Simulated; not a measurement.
# Magnetic state of CoO from several starts, part 2 of 2

Wanted: the moments of CoO and the energy of each order that was tried.

Plane-wave spin-polarised DFT; first run at PBEsol with U = 3.5 eV on Co d; each input names its own settings.

So far, largest site moment (μB): step 2 (run 1 (ferro +)) 2.59; step 3 (order 2, typed as antiferro q=(0,0,1/2) +−) 2.58; step 4 (run 3 (antiferro q=(1/2,1/2,1/2) +−)) 2.58; step 5 (order 4, typed as antiferro q=(0,1/2,0) +−) 2.51.

## 6. Start 5: ferro +

Level of this step: PBEsol with U = 3.5 eV on Co d; plane-wave spin-polarised DFT, collinear, default PAW files, self-consistent single point.

An open shell under U can end in several orbital states, so this order is run again from the occupation matrices of the lowest run so far.

Input file input.yaml:

```yaml
crystal:
  lattice:
    - [-1.508, 1.508, 2.1072475377]
    - [1.508, -1.508, 2.1072475377]
    - [1.508, 1.508, -2.1072475377]
  atoms:
    - { symbol: Co, position: [0.0, 0.0, 0.0], spin: 3.0 }
    - { symbol: O, position: [0.5, 0.5, 0.0] }
magnetization:
  spin_polarized: true
kpoints:
  mp_grid: { grid: [14, 14, 14] }
hamiltonian:
  xc: pbesol
  hubbard:
    occupation_matrices:
      a0_more:
        matrix:
          - [0.991, -0.0003, 0.0, -0.0004, 0.0]
          - [-0.0003, 0.9975, 0.0, -0.0007, 0.0]
          - [0.0, 0.0, 0.9964, 0.0, -0.0005]
          - [-0.0004, -0.0007, 0.0, 0.997, 0.0]
          - [0.0, 0.0, -0.0005, 0.0, 0.9915]
      a0_less:
        matrix:
          - [0.1874, -0.0828, 0.0, -0.1247, 0.0]
          - [-0.0828, 0.3346, 0.0, 0.4189, 0.0]
          - [0.0, 0.0, 0.9618, 0.0, -0.151]
          - [-0.1247, 0.4189, 0.0, 0.6832, 0.0]
          - [0.0, 0.0, -0.151, 0.0, 0.181]
    sites:
      - { site: 0, l: d, u_eff: 3.5, starting_ns: [{ spin: up, occupation_matrix: a0_more }, { spin: down, occupation_matrix: a0_less }] }
scf:
  occupations: { method: fermi_dirac, width: 0.02 }
  lower_state_search: "off"
checkpoint:
  write: ground.run
  compress: false
  write_wavefunctions: false
  write_every: 100000
```

On the command line:

```
$ dft run input.yaml --threads 4 --pin off --max-ram 8192MiB --backend cpu --events-out ev --progress --plain --runs-dir out
```

Numbers of over 12 decimals in the logs are rounded to 6 here.

The program printed:

```text
[...]
Crystal: 2 atoms, lattice volume = 19.168 Å³
Basis set: ecut = 420 eV, 339 PW (Γ)
Bands: 17, of which v1, the nominal top of the filled ones, is band 12 counted from 1 (11 counted from 0)
Symmetry: 4 space group operations
k-points: 744 of 2744
[...]
Starting moments: Σ|m| = 3 μB on 1 of 2 sites
[...]
Per-site moments (μB) at R_I (Å): [(2.585438, 0.869240), (0.237464, 0.869240)]
Free energy (F): -5651.385166 eV
[...]
Internal energy: -5651.385166 eV  (E = F + TS)
E sigma→0 (E₀):  -5651.385166 eV
Fermi energy:    14.111387 eV
[...]
--- Specified on-site occupations, and those of the state reported ---
  electrons in the specified blocks: 7.3214 specified, 7.2895 found
[...]
Occupation matrices written to <dir>
[key lines of the parts left out:]
SCF converged after 12 iterations
Magnetization: 3.0000 μB (13.0000 up, 10.0000 down)
```

Run time: 4.5 s. Hardware: 4 threads of Intel Xeon 6975P-C (Granite Rapids), shared host; peak memory 0.75 GiB; 16 s of CPU time.

The run ends ferromagnetic, with moments up to 2.59 μB.

It ends on the same state as the earlier run of this order.

## 7. Order 6, typed as antiferro q=(0,0,1/2) +−

The same order again, its shells started from the orbital state of the lowest run.

input.yaml: that of step 6 with these lines changed.

```diff
@@ -4,6 +4,8 @@
     - [1.508, -1.508, 2.1072475377]
-    - [1.508, 1.508, -2.1072475377]
+    - [3.016, 3.016, -4.2144950754]
   atoms:
     - { symbol: Co, position: [0.0, 0.0, 0.0], spin: 3.0 }
+    - { symbol: Co, position: [0.0, 0.0, 0.5], spin: -3.0 }
     - { symbol: O, position: [0.5, 0.5, 0.0] }
+    - { symbol: O, position: [0.5, 0.5, 0.5] }
 magnetization:
@@ -11,3 +13,3 @@
 kpoints:
-  mp_grid: { grid: [14, 14, 14] }
+  mp_grid: { grid: [14, 14, 7] }
 hamiltonian:
@@ -32,2 +34,3 @@
       - { site: 0, l: d, u_eff: 3.5, starting_ns: [{ spin: up, occupation_matrix: a0_more }, { spin: down, occupation_matrix: a0_less }] }
+      - { site: 1, l: d, u_eff: 3.5, starting_ns: [{ spin: up, occupation_matrix: a0_less }, { spin: down, occupation_matrix: a0_more }] }
 scf:
```

The program printed:

```text
[...]
Crystal: 4 atoms, lattice volume = 38.336 Å³
Basis set: ecut = 420 eV, 723 PW (Γ)
Bands: 32, of which v1, the nominal top of the filled ones, is band 23 counted from 1 (22 counted from 0)
Symmetry: 2 space group operations
k-points: 688 of 1372
[...]
Starting moments: Σ|m| = 6 μB on 2 of 4 sites
[...]
Free energy (F): -11302.731193 eV
[...]
Internal energy: -11302.731193 eV  (E = F + TS)
E sigma→0 (E₀):  -11302.731193 eV
Fermi energy:    14.342888 eV
[...]
--- Specified on-site occupations, and those of the state reported ---
  electrons in the specified blocks: 14.6428 specified, 14.5689 found
[...]
Occupation matrices written to <dir>
[key lines of the parts left out:]
SCF converged after 14 iterations
Magnetization: 0.0000 μB (23.0000 up, 23.0000 down)
```

Elapsed: 17 s, on 4 threads; peak memory 1.6 GiB; 64 s of CPU time.

The run ends antiferromagnetic, with moments up to 2.58 μB, 9.78 meV an atom above the first run in free energy.

It ends on the same state as the earlier run of this order.

## 8. Order 7, typed as antiferro q=(1/2,1/2,1/2) +−

An open shell under U can end in several orbital states, so this order is run again from the occupation matrices of the lowest run so far.

input.yaml: that of step 7 with these lines changed.

```diff
@@ -2,10 +2,10 @@
   lattice:
-    - [-1.508, 1.508, 2.1072475377]
-    - [1.508, -1.508, 2.1072475377]
-    - [3.016, 3.016, -4.2144950754]
+    - [-3.016, 3.016, 4.2144950754]
+    - [0.0, 0.0, 4.2144950754]
+    - [0.0, 3.016, 0.0]
   atoms:
     - { symbol: Co, position: [0.0, 0.0, 0.0], spin: 3.0 }
-    - { symbol: Co, position: [0.0, 0.0, 0.5], spin: -3.0 }
+    - { symbol: Co, position: [0.5, 0.0, 0.0], spin: -3.0 }
+    - { symbol: O, position: [0.0, 0.5, 0.0] }
     - { symbol: O, position: [0.5, 0.5, 0.0] }
-    - { symbol: O, position: [0.5, 0.5, 0.5] }
 magnetization:
@@ -13,3 +13,3 @@
 kpoints:
-  mp_grid: { grid: [14, 14, 7] }
+  mp_grid: { grid: [7, 14, 14] }
 hamiltonian:
```

The program printed:

```text
[...]
Crystal: 4 atoms, lattice volume = 38.336 Å³
Basis set: ecut = 420 eV, 727 PW (Γ)
Bands: 32, of which v1, the nominal top of the filled ones, is band 23 counted from 1 (22 counted from 0)
Symmetry: 4 space group operations
k-points: 400 of 1372
[...]
Starting moments: Σ|m| = 6 μB on 2 of 4 sites
[...]
Free energy (F): -11302.729974 eV
[...]
Internal energy: -11302.729974 eV  (E = F + TS)
E sigma→0 (E₀):  -11302.729974 eV
Fermi energy:    14.351037 eV
[...]
--- Specified on-site occupations, and those of the state reported ---
  electrons in the specified blocks: 14.6428 specified, 14.5688 found
[...]
Occupation matrices written to <dir>
[key lines of the parts left out:]
SCF converged after 16 iterations
Magnetization: 0.0000 μB (23.0000 up, 23.0000 down)
```

Elapsed: 10 s, on 4 threads; peak memory 1.1 GiB.

The run ends antiferromagnetic, with moments up to 2.58 μB, 10.1 meV an atom above the first run in free energy.

It ends on the same state as the earlier run of this order.

## 9. The states side by side

Lowest of the starts tried; no proof of the ground state. Ranking, by row:

```tsv
typed order	final state	order kept	energy over the lowest (meV an atom)	energy (meV a magnetic atom)	largest moment (μB)	net moment (μB a cell)	atoms
antiferro q=(0,1/2,0) +-	antiferromagnetic	yes	0	0	2.512	0	4
ferro +	ferromagnetic	yes	51.52	103	2.585	3	2
antiferro q=(0,0,1/2) +-	antiferromagnetic	yes	61.31	122.6	2.578	0	4
antiferro q=(1/2,1/2,1/2) +-	antiferromagnetic	yes	61.61	123.2	2.577	0	4
```

## 10. Do the couplings give these energies?

Couplings from a run on the lowest state (constrained moments), the nearest shells, then any above a tenth of the largest J:

```tsv
pair	distance (Å)	mean J (meV)	range within the shell (meV)
Co–Co	3.00	1.23	1.7
Co–Co	3.02	1.13	1.5
Co–Co	4.21	-7.70	0
Co–Co	4.27	-7.63	0
Co–Co	5.18	0.0136	0.021
Co–Co	5.21	0.0164	0.014
Co–Co	6.00	-0.116	0
Co–Co	6.03	-0.133	0
```

With E = −Σ J e·e over ordered pairs, summed pair by pair out to 9.51 Å, the orders cost (meV a magnetic atom):

```tsv
typed order	self-consistent	from the couplings
antiferro q=(0,1/2,0) +-	0.0	0.0
ferro +	103.0	87.6
antiferro q=(0,0,1/2) +-	122.6	105.4
antiferro q=(1/2,1/2,1/2) +-	123.2	106.1
```

## 11. Results

```json
{"lowest state found": "antiferromagnetic (typed antiferro q=(0,1/2,0) +−)", "largest site moment in that state": "2.51 μB", "net moment a cell in that state": "0 μB", "next state": "ferromagnetic, 103 meV a magnetic atom higher"}
```

In words: Of the runs that finished, the antiferromagnetic state from the start «antiferro q=(0,1/2,0) +−» lies lowest, with moments up to 2.51 μB, 103 meV a magnetic atom below the next, a ferromagnetic state. The moments on Co change by no more than 3 % between the orders, so they keep their size. The couplings rank the orders as the self-consistent runs do; the largest miss is 17.2 meV, on an order at 123 meV.

Caveats: Only 4 distinct end states were reached, which is no proof of the ground state: further patterns and wavevectors are not in the ranking. The cell is a database entry; whether it is the phase that this substance takes at low temperature was not checked, so the results belong to this structure alone. The program's own search for lower states was off in the run that this rests on.

[Logs and program files are shortened in this print: banners, set-up blocks, solver, clock and traceback lines can be left out without a mark of their own.]

[Logs are printed without paths, hosts, clocks, repeated set-up lines and the standing remarks that a program may print on its own settings, such as how far it seeks lower states.]

[Hosts, paths, dates, database ids (printed as entryN), source tags and the programs' standing remarks are cut or masked in the printed files.]

[Where a cell is said to come from a database of computed structures, the database is the Materials Project.]
